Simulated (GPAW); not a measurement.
# GeS (Pnma): the S K absorption edge, part 2 of 3

How does the S K edge of GeS (Pnma) move when the bonds are compressed or stretched?

GPAW 26.7.0; X-ray absorption from dipole matrix elements to empty bands, plane-wave PAW PBE.

So far. Step 2 (Ground state of the crystal): The mesh shows a gap of 1.11 eV, so the hole is first treated in a charged cell, without the excited electron.

## 4. Spectrum with FCH, S atom 5

The holes are 5.6 Å apart. In GPAW the data set carries the hole's charge, so charge=0 means a charged cell and charge=-1 a neutral one. The excited electron is left out and a uniform background balances the charge. After the field has converged, empty bands are computed with the density fixed and the dipole matrix elements are summed.

The absorber has 2 Ge at 2.44 Å and 1 Ge at 2.45 Å (distorted pyramidal, site symmetry m).

Input file xas.py:

```python
import numpy as np
from ase import Atoms
from ase.parallel import parprint, paropen
from gpaw import GPAW, PW, FermiDirac, Mixer, MixerDif, setup_paths
from gpaw.test import gen
setup_paths.insert(0, '.')
gen('S', name='fch1s', xcname='PBE', corehole=(1, 0, 1), write_xml=True)
from gpaw.mpi import world
world.barrier()

atoms = Atoms('Ge8S8',
    cell=[[0, 3.646, 4.299],
     [0, -3.646, 4.299],
     [10.481, 0, 0]],
    scaled_positions=[[0.81115, 0.06115, 0.8779],
     [0.31115, 0.56115, 0.8779],
     [0.31115, 0.06115, 0.6221],
     [0.81115, 0.56115, 0.6221],
     [0.68885, 0.93885, 0.3779],
     [0.18885, 0.43885, 0.3779],
     [0.18885, 0.93885, 0.1221],
     [0.68885, 0.43885, 0.1221],
     [0.62385, 0.87385, 0.1505],
     [0.12385, 0.37385, 0.1505],
     [0.62385, 0.37385, 0.3495],
     [0.12385, 0.87385, 0.3495],
     [0.37615, 0.62615, 0.6505],
     [0.87615, 0.12615, 0.6505],
     [0.37615, 0.12615, 0.8495],
     [0.87615, 0.62615, 0.8495]],
    pbc=True)
atoms.calc = calc = GPAW(legacy_gpaw=True, mode=PW(430, force_complex_dtype=True), xc='PBE', setups={8: 'fch1s'},
    kpts={'size': (3, 3, 2), 'gamma': True}, occupations=FermiDirac(0.02),
    charge=0, mixer=Mixer(0.1, 5, 50), maxiter=150,
    convergence={'density': 0.0001, 'eigenstates': 1e-6}, txt='scf.txt')
energy = atoms.get_potential_energy() + calc.get_reference_energy()
ef = calc.get_fermi_level()
out = dict(energy=energy, fermi=ef, forces=atoms.get_forces().tolist())
parprint(f'all-electron energy {energy:.4f} eV, Fermi level {ef:.4f} eV')
ev = np.array([[calc.get_eigenvalues(k, s) for k in range(len(calc.get_ibz_k_points()))] for s in range(calc.get_number_of_spins())])
out['homo'], out['lumo'], out['counts'] = ev[ev < ef].max(), ev[ev > ef].min(), sorted(set((ev < ef).sum((0, 2)).tolist()))
out['filled'] = (ev[:, 0] < ef).sum(1).tolist()

from ase.units import Ha
from gpaw.xas import dipole_matrix_elements
nb = int(calc.get_number_of_electrons() / 2) + 198
top, nb = nb, nb + 8 + nb // 12
nscf = calc.fixed_density(kpts={'size': (5, 5, 3), 'gamma': True}, nbands=nb,
    convergence={'bands': top, 'eigenstates': 5e-3}, maxiter=60, txt='nscf.txt')
cell = atoms.cell.array
ops = [cell.T @ U.T @ np.linalg.inv(cell.T) for U in nscf.wfs.kd.symmetry.op_scc]
filled = [40]  # bands filled in the ground state, by spin
E = np.arange(-6, 34, 0.1)
fwhm = np.interp(E, [4, 25], [0.9, 3.5])
Y, X, zero, highest = 0, 0, 1e9, 1e9
for spin in range(nscf.get_number_of_spins()):
    wfs = nscf.wfs
    mine = wfs.bd.get_slice()  # this rank's bands
    A = dipole_matrix_elements(wfs.setups[8])
    eps = np.zeros((wfs.kd.nibzkpts, nb))
    d = np.zeros((3, A.shape[1], wfs.kd.nibzkpts, nb), complex)
    for kpt in wfs.kpt_u:
        if kpt.s == spin and 8 in kpt.P_ani:
            eps[kpt.k, mine] = kpt.eps_n * Ha
            d[:, :, kpt.k, mine] = (kpt.weight * wfs.nspins / 2) ** 0.5 * np.inner(A, kpt.P_ani[8])
    world.sum(eps)
    world.sum(d)
    T = np.einsum('amkn,bmkn->abkn', d, d.conj()).real
    T = sum(np.einsum('ai,ijkn,bj->abkn', R, T, R) for R in ops) / len(ops)
    empty = np.ones_like(eps, bool) & (np.arange(nb) >= filled[spin])
    zero, highest = min(zero, eps[empty].min()), min(highest, eps[:, top - 1].min())
    lines = [(eps, T, empty)] if spin == 0 else lines + [(eps, T, empty)]
for eps, T, empty in lines:
    f = np.einsum('aakn->akn', T).reshape(3, -1)
    x = eps.ravel() - zero
    w = np.interp(x, E, fwhm) / 2.35482
    g = np.exp(-0.5 * ((E[:, None] - x) / w) ** 2) / (w * (2 * np.pi) ** 0.5)
    Y = Y + (f * empty.ravel()) @ g.T
    X = X + (f * ~empty.ravel()) @ g.T
out.update(E=E.round(2).tolist(), xas=Y.tolist(), xes=X.tolist(), zero=zero, valid=highest - zero, nk=len(eps), nb=nb)
for i in range(0, len(E), 10):
    parprint(f'{E[i]:7.2f}', *(f'{v:10.3e}' for v in Y[:, i]))
import json
with paropen('out.json', 'w') as f:
    json.dump(out, f)
```

Command:

```bash
> OMP_NUM_THREADS=1 mpirun -n 4 gpaw python xas.py
```

Numbers of over 12 decimals in the logs are rounded to 6 here.

Log:

```text
Input parameters:
  convergence: {density: 0.0001,
                eigenstates: 1e-06}
  kpts: {gamma: True,
         size: (3, 3, 2)}
  maxiter: 150
  mixer: {backend: pulay,
          beta: 0.1,
          method: separate,
          nmaxold: 5,
          weight: 50}
  mode: {ecut: 430.0,
         force_complex_dtype: True,
         name: pw}
  occupations: {fixmagmom: False,
                name: fermi-dirac,
                width: 0.02}
  setups: {8: fch1s}
  xc: PBE

Initialize ...

[... PAW data sets ...]

Reference energy: -541147.916171  # eV

Spin-paired calculation

[... convergence settings ...]
Symmetries present (total): 1
  [... symmetry matrices ...]

18 k-points: 3 x 3 x 2 Monkhorst-Pack grid + [0.000000,0.000000,1/4]
10 k-points in the irreducible part of the Brillouin zone
       k-points in crystal coordinates                weights
   0:     0.00000000    0.00000000    0.00000000          1/18
   1:     0.00000000    0.00000000    0.50000000          1/18
   2:     0.00000000    0.33333333    0.00000000          2/18
   3:     0.00000000    0.33333333    0.50000000          2/18
   4:     0.33333333   -0.33333333    0.00000000          2/18
   5:     0.33333333   -0.33333333    0.50000000          2/18
   6:     0.33333333    0.00000000    0.00000000          2/18
   7:     0.33333333    0.00000000    0.50000000          2/18
   8:     0.33333333    0.33333333    0.00000000          2/18
   9:     0.33333333    0.33333333    0.50000000          2/18

Wave functions: Plane wave expansion
  Cutoff energy: 430.000 eV
  Number of coefficients (min, max): 6622, 6708
  Pulay-stress correction: 0.000000 eV/Ang^3 (de/decut=0.000000)
  Using FFTW library
  Wavefunction extrapolation:
    Improved wavefunction reuse through dual PAW basis

Occupation numbers: Fermi-Dirac:
  width: 0.0200  # eV

Eigensolver
   Davidson(niter=2)

Densities:
  Coarse grid: 27*27*54 grid
  Fine grid: 54*54*108 grid
  Total Charge: 1.000000

Density mixing:
  Method: separate
  Backend: pulay
  Linear mixing parameter: 0.1
  old densities: 5
  Width of damping distribution: 1.1
  Damping of long wavelength oscillations: 50

[... Hamiltonian set-up ...]
Number of atoms: 16
Number of atomic orbitals: 64
Number of bands in calculation: 52
Number of valence electrons: 80
Bands to converge: occupied

... initialized

Initializing position-dependent things.

Density initialized from atomic densities
Creating initial wave functions:
  52 bands from LCAO basis set

               Ge     Ge    S
         S              S
         Ge    S              Ge

       Ge             S     Ge
             S              S
         S     Ge     Ge

Atomic positions and initial magnetic moments

Positions:
   0 Ge     9.201270    2.734500    3.750018    ( 0.0000,  0.0000,  0.0000)
   1 Ge     9.201270   -0.911500    3.750018    ( 0.0000,  0.0000,  0.0000)
   2 Ge     6.520230    0.911500    1.600518    ( 0.0000,  0.0000,  0.0000)
   3 Ge     6.520230    0.911500    5.899518    ( 0.0000,  0.0000,  0.0000)
   4 Ge     3.960770   -0.911500    6.997482    ( 0.0000,  0.0000,  0.0000)
   5 Ge     3.960770   -0.911500    2.698482    ( 0.0000,  0.0000,  0.0000)
   6 Ge     1.279730   -2.734500    4.847982    ( 0.0000,  0.0000,  0.0000)
[...]
13 S      6.817890    2.734500    4.308888    ( 0.0000,  0.0000,  0.0000)
  14 S      8.903609    0.911500    2.159388    ( 0.0000,  0.0000,  0.0000)
  15 S      8.903609    0.911500    6.458388    ( 0.0000,  0.0000,  0.0000)

Unit cell:
           periodic     x           y           z      points  spacing
  1. axis:    yes    0.000000    3.646000    4.299000    27     0.2060
  2. axis:    yes    0.000000   -3.646000    4.299000    27     0.2060
  3. axis:    yes   10.481000    0.000000    0.000000    54     0.1941

  Lengths:   5.636907   5.636907  10.481000
  Angles:   90.000000  90.000000  80.602835

Effective grid spacing dv^(1/3) = 0.2028

iter:   1  -100.933539
iter:   2   -92.812630   -0.95  -0.84
iter:   3   -91.824519   -2.05  -1.02
iter:   4   -90.587737   -1.57  -1.09
iter:   5   -90.551422   -2.91  -1.37
iter:   6   -90.593112   -2.34  -1.43
iter:   7   -90.537459   -2.50  -1.78
iter:   8   -90.521243   -3.46  -2.09
iter:   9   -90.521753c  -4.10  -2.35
iter:  10   -90.518255c  -3.97  -2.44
iter:  11   -90.518083c  -5.36  -2.84
iter:  12   -90.517974c  -5.47  -2.96
iter:  13   -90.518065c  -5.24  -3.08
iter:  14   -90.517997c  -5.47  -3.27
iter:  15   -90.517989c  -7.07c -3.66
iter:  16   -90.517991c  -6.83c -3.77
iter:  17   -90.517991c  -6.91c -3.94
iter:  18   -90.517991c  -7.55c -4.11c

Converged after 18 iterations.

Dipole moment: (-0.753008, 0.037582, 0.235107) |e|*Ang

Energy contributions relative to reference atoms: (reference = -541147.916171)

Kinetic:        +90.730559
Potential:     -109.097097
External:        +0.000000
XC:             -72.275634
Entropy (-ST):   -0.000000
Local:           +0.124182
SIC:             +0.000000
--------------------------
Free energy:    -90.517991
Extrapolated:   -90.517991

Showing only first 2 kpts
 Kpt  Band  Eigenvalues  Occupancy
  0    38      4.96914    2.00000
  0    39      5.74961    2.00000
  0    40      6.90247    0.00000
  0    41      8.02079    0.00000

  1    38      5.14939    2.00000
  1    39      5.59072    2.00000
  1    40      7.78551    0.00000
[...]
Fermi level: 6.24437

Gap: 1.036 eV
Transition (v -> c):
  (s=0, k=8, n=39, [0.33, 0.33, 0.00]) -> (s=0, k=4, n=40, [0.33, -0.33, 0.00])
Direct/indirect transitions are different
Direct gap: 1.039 eV
Transition at: (s=0, k=8, n=39, [0.33, 0.33, 0.00])

Forces in eV/Ang:
  0 Ge   -0.27607   -0.00000    0.05257
  1 Ge   -0.02653    0.00000    0.11773
  2 Ge   -0.05594    0.03408    0.07398
  3 Ge   -0.05594   -0.03408    0.07398
  4 Ge    1.32531   -0.00001    0.32023
  5 Ge    0.41967    0.00001   -0.27399
  6 Ge   -0.37220   -0.89657   -0.61513
[...]
13 S     0.02128   -0.00004   -0.06720
 14 S     0.21783    0.04871   -0.06228
 15 S     0.21783   -0.04871   -0.06235
Scalar-relativistic atomic PBE calculation for S (Sulfur, Z=16)
Core hole in 1s state (1s occupation: 1.0)
450 radial gridpoints.
|------------------------------------------------|
|------------------------------------------------|
[... the atom generator's iteration count ...]

Energy contributions:
-------------------------
Kinetic:     +308.185547
XC:           -20.950884
Potential:   -594.586668
-------------------------
Total:       -307.352006

state      eigenvalue         ekin         rmax
-----------------------------------------------
1s^1.0 :   -94.934283   126.064227        0.062
2s^2.0 :    -9.388817    20.721762        0.372
2p^6.0 :    -7.534702    20.423216        0.303
3s^2.0 :    -1.143740     3.483173        1.293
3p^4.0 :    -0.718992     2.793039        1.390
-----------------------------------------------
(units: Bohr and Hartree)

Generating PAW setup
Kinetic energy of the core from tauc = 290.824512
Cutoffs:
rc(s)=1.840
rc(p)=1.850
rc(d)=1.700
rc(vbar)=1.720
rc(comp)=1.430
rc(nct)=1.850

Kinetic energy of the core states: 290.047046
Charge: 1.0
Core electrons: 9.0
Valence electrons: 6.0
Pseudo-core charge: 0.024184
Shape function alpha=4.890
Pseudo-electron charge 6.375793
state    eigenvalue         norm
--------------------------------
3s(2) :    -1.143740     1.241181
*s    :    -0.143740
3p(4) :    -0.718992     0.967312
*p    :     0.281008
*d    :     0.000000
--------------------------------

Diagonalizing with gridspacing h=0.050

state   all-electron     PAW
-------------------------------
3s:      -1.143740    -1.144551
3p:      -0.718992    -0.719674
*d:                   -0.150764
*f:                   -0.016520
-------------------------------
all-electron energy -541238.4342 eV, Fermi level 6.2444 eV
[...]
31.00  2.075e-06  2.110e-06  1.765e-06
  32.00  2.247e-06  2.168e-06  1.853e-06
  33.00  2.260e-06  2.191e-06  1.909e-06
```

The job ended after 6.4 min (4 MPI ranks of Arm Neoverse V2, shared host; peak memory 0.71 GiB).

The S K spectrum, S atom 5, full core hole (charged cell) (energy from the lowest empty level; intensity scaled to a mean of 1 over the first 20 eV; polarised curves are means over the symmetry-equivalent atoms):

```tsv
E (eV)	isotropic	ε ∥ x	ε ∥ y	ε ∥ z
-2.00	0.00	0.00	0.00	0.00
-1.25	0.00	0.00	0.00	0.00
-0.50	0.05	0.04	0.06	0.06
0.25	0.86	0.61	1.13	0.84
1.00	2.01	1.72	2.24	2.07
1.75	2.37	1.86	2.60	2.66
2.50	1.91	1.66	2.16	1.91
3.25	1.35	1.51	1.36	1.19
4.00	1.07	1.36	1.15	0.70
4.75	0.76	0.86	0.82	0.61
5.50	0.57	0.48	0.56	0.66
6.25	0.52	0.58	0.46	0.53
7.00	0.61	0.81	0.52	0.50
7.75	0.79	0.91	0.86	0.59
8.50	0.86	0.82	1.07	0.69
9.25	0.80	0.71	0.92	0.78
10.00	0.78	0.72	0.74	0.88
10.75	0.83	0.86	0.66	0.98
11.50	0.89	0.91	0.72	1.04
12.25	0.89	0.84	0.80	1.04
13.00	0.87	0.77	0.84	0.98
13.75	0.84	0.75	0.85	0.92
14.50	0.83	0.75	0.86	0.89
15.25	0.85	0.79	0.89	0.86
16.00	0.88	0.88	0.91	0.84
16.75	0.91	0.99	0.91	0.82
17.50	0.94	1.05	0.91	0.84
18.25	0.96	1.06	0.94	0.89
19.00	0.97	1.01	0.96	0.94
19.75	0.96	0.94	0.95	0.98
20.50	0.92	0.88	0.90	0.99
21.25	0.89	0.84	0.85	0.97
22.00	0.84	0.82	0.80	0.91
22.75	0.81	0.81	0.75	0.85
23.50	0.78	0.81	0.73	0.82
24.25	0.78	0.81	0.73	0.81
25.00	0.79	0.80	0.74	0.83
25.75	0.80	0.79	0.75	0.85
26.50	0.79	0.76	0.77	0.85
27.25	0.78	0.73	0.79	0.82
28.00	0.77	0.70	0.82	0.78
28.75	0.76	0.69	0.84	0.74
29.50	0.76	0.72	0.85	0.71
```

Main maxima below 24 eV (height): 1.9 eV (2.43), 8.5 eV (0.86), 11.9 eV (0.90) and 18.9 eV (0.97). A K edge sees empty p states on the absorber.

The hole costs E(hole) − E(ground) = 2476.54 eV, and the lowest empty level of the hole cell on the spectrum's mesh lies at 6.83 eV, which puts the zero at 2483.37 eV. One term is added: -16.94 eV, since the hole is spin-paired here and a spin-polarised one costs that much less in the free atom (computed apart). The photon energy is then 2466.43 eV. The functional and the charged cell's background leave an error of a few eV in such absolute values.

## 5. Reference energy of the supercell

The cell changes for the next run, so it gets a reference energy of its own.

The cell differs from the one that the last finished run ended in (a 5.637 → 5.522 Å, b 5.637 → 5.522 Å, c 10.481 → 10.267 Å).

Input file scf.py:

```python
import numpy as np
from ase import Atoms
from ase.parallel import parprint, paropen
from gpaw import GPAW, PW, FermiDirac, Mixer, MixerDif, setup_paths
from gpaw.test import gen
setup_paths.insert(0, '.')
gen('S', name='nch1s', xcname='PBE', corehole=(1, 0, 0), write_xml=True)
from gpaw.mpi import world
world.barrier()

atoms = Atoms('Ge8S8',
    cell=[[0, 3.57157095, 4.21124068],
     [0, -3.57157095, 4.21124068],
     [10.26704201, 0, 0]],
    scaled_positions=[[0.81115, 0.06115, 0.8779],
     [0.31115, 0.56115, 0.8779],
     [0.31115, 0.06115, 0.6221],
     [0.81115, 0.56115, 0.6221],
     [0.68885, 0.93885, 0.3779],
     [0.18885, 0.43885, 0.3779],
     [0.18885, 0.93885, 0.1221],
     [0.68885, 0.43885, 0.1221],
     [0.62385, 0.87385, 0.1505],
     [0.12385, 0.37385, 0.1505],
     [0.62385, 0.37385, 0.3495],
     [0.12385, 0.87385, 0.3495],
     [0.37615, 0.62615, 0.6505],
     [0.87615, 0.12615, 0.6505],
     [0.37615, 0.12615, 0.8495],
     [0.87615, 0.62615, 0.8495]],
    pbc=True)
atoms.calc = calc = GPAW(legacy_gpaw=True, mode=PW(430, force_complex_dtype=True), xc='PBE', setups={8: 'nch1s'},
    kpts={'size': (3, 3, 2), 'gamma': True}, occupations=FermiDirac(0.02),
    charge=0, mixer=Mixer(0.1, 5, 50), maxiter=150,
    convergence={'density': 0.0001, 'eigenstates': 1e-6}, txt='scf.txt')
energy = atoms.get_potential_energy() + calc.get_reference_energy()
ef = calc.get_fermi_level()
out = dict(energy=energy, fermi=ef, forces=atoms.get_forces().tolist())
parprint(f'all-electron energy {energy:.4f} eV, Fermi level {ef:.4f} eV')
ev = np.array([[calc.get_eigenvalues(k, s) for k in range(len(calc.get_ibz_k_points()))] for s in range(calc.get_number_of_spins())])
out['homo'], out['lumo'], out['counts'] = ev[ev < ef].max(), ev[ev > ef].min(), sorted(set((ev < ef).sum((0, 2)).tolist()))
out['filled'] = (ev[:, 0] < ef).sum(1).tolist()
import json
with paropen('out.json', 'w') as f:
    json.dump(out, f)
```

Command:

```bash
> OMP_NUM_THREADS=1 mpirun -n 4 gpaw python scf.py
```

Log:

```text
Input parameters:
  convergence: {density: 0.0001,
                eigenstates: 1e-06}
  kpts: {gamma: True,
         size: (3, 3, 2)}
  maxiter: 150
  mixer: {backend: pulay,
          beta: 0.1,
          method: separate,
          nmaxold: 5,
          weight: 50}
  mode: {ecut: 430.0,
         force_complex_dtype: True,
         name: pw}
  occupations: {fixmagmom: False,
                name: fermi-dirac,
[...]
3s(2) :    -0.634076     1.192540
*s    :     0.365924
3p(4) :    -0.257545     0.999977
*p    :     0.742455
*d    :     0.000000
--------------------------------

Diagonalizing with gridspacing h=0.050

state   all-electron     PAW
-------------------------------
3s:      -0.634076    -0.634693
3p:      -0.257545    -0.257957
*d:                    0.042231
*f:                    0.074234
-------------------------------
all-electron energy -543714.3579 eV, Fermi level 7.1237 eV
[key lines of the parts left out:]
Converged after 16 iterations.
Dipole moment: (-0.000000, -0.000000, 0.000000) |e|*Ang
Free energy:    -72.295553
Fermi level: 7.12367
```

The job ended after 24 s (4 MPI ranks; peak memory 0.24 GiB; 97 s of CPU time).

Reference energy: -543714.358 eV with the cores included.

## 6. Spectrum with FCH, S atom 5

Shorter bonds are expected to push antibonding states and scattering resonances up, and longer ones down; the cell is scaled to test that.

Changed against the first core-hole run: volume scale from 1 to 0.94.

xas.py, as its differences from that of step 4:

```diff
@@ -11,5 +11,5 @@
 atoms = Atoms('Ge8S8',
-    cell=[[0, 3.646, 4.299],
-     [0, -3.646, 4.299],
-     [10.481, 0, 0]],
+    cell=[[0, 3.57157095, 4.21124068],
+     [0, -3.57157095, 4.21124068],
+     [10.26704201, 0, 0]],
     scaled_positions=[[0.81115, 0.06115, 0.8779],
@@ -45,3 +45,3 @@
 from gpaw.xas import dipole_matrix_elements
-nb = int(calc.get_number_of_electrons() / 2) + 198
+nb = int(calc.get_number_of_electrons() / 2) + 186
 top, nb = nb, nb + 8 + nb // 12
```

Command:

```bash
> OMP_NUM_THREADS=1 mpirun -n 4 gpaw python xas.py
```

Log:

```text
Input parameters:
  convergence: {density: 0.0001,
                eigenstates: 1e-06}
  kpts: {gamma: True,
         size: (3, 3, 2)}
  maxiter: 150
  mixer: {backend: pulay,
          beta: 0.1,
          method: separate,
          nmaxold: 5,
          weight: 50}
  mode: {ecut: 430.0,
         force_complex_dtype: True,
         name: pw}
  occupations: {fixmagmom: False,
                name: fermi-dirac,
[...]
*p    :     0.281008
*d    :     0.000000
--------------------------------

Diagonalizing with gridspacing h=0.050

state   all-electron     PAW
-------------------------------
3s:      -1.143740    -1.144551
3p:      -0.718992    -0.719674
*d:                   -0.150764
*f:                   -0.016520
-------------------------------
all-electron energy -541238.4137 eV, Fermi level 7.0598 eV
[...]
32.00  1.958e-06  2.018e-06  1.656e-06
  33.00  2.018e-06  1.933e-06  1.616e-06
[key lines of the parts left out:]
Converged after 19 iterations.
Dipole moment: (-0.667578, 0.025401, 0.243322) |e|*Ang
Free energy:    -90.497575
Fermi level: 7.05980
```

Elapsed: 5.7 min, on 4 MPI ranks; peak memory 0.65 GiB.

```tsv
E (eV)	first run	this run
-2.0	0.00	0.00
-1.0	0.00	0.00
0.0	0.44	0.38
1.0	2.01	1.88
2.0	2.43	2.31
3.0	1.41	1.47
4.0	1.07	1.16
5.0	0.68	0.83
6.0	0.52	0.64
7.0	0.61	0.62
8.0	0.83	0.80
9.0	0.83	0.82
10.0	0.78	0.76
11.0	0.86	0.81
12.0	0.90	0.89
13.0	0.87	0.89
14.0	0.84	0.86
15.0	0.84	0.84
16.0	0.88	0.86
17.0	0.92	0.90
18.0	0.95	0.93
19.0	0.97	0.95
20.0	0.95	0.95
21.0	0.90	0.91
22.0	0.84	0.86
23.0	0.80	0.80
24.0	0.78	0.76
25.0	0.79	0.76
26.0	0.80	0.78
27.0	0.78	0.78
28.0	0.77	0.77
29.0	0.76	0.75
```

Against the first run the r.m.s. difference is 6 %. The highest intensity below 16 eV goes from 1.9 eV (2.43) to 2.1 eV (2.32).

The photon energy of the zero moves by +0.16 eV.

(Part 2 of 3 ends here.)

[Banner, clock and machine lines of the logs are left out without a mark of their own.]

[Logs are printed without paths, hosts, clocks, repeated set-up lines and the standing remarks that a program may print on its own settings, such as how far it seeks lower states.]

[Hosts, paths, dates, database ids (printed as entryN), source tags and the programs' standing remarks are cut or masked in the printed files.]

[Lists of maxima count a maximum above −3 eV only where it reaches 4 % of the highest in the window and stands out from its surroundings by 2 % of it (1.5 % where it reaches 55 %); shoulders and weaker maxima are passed over, and of the rest the first, up to two pre-edge ones and the few strongest are named.]
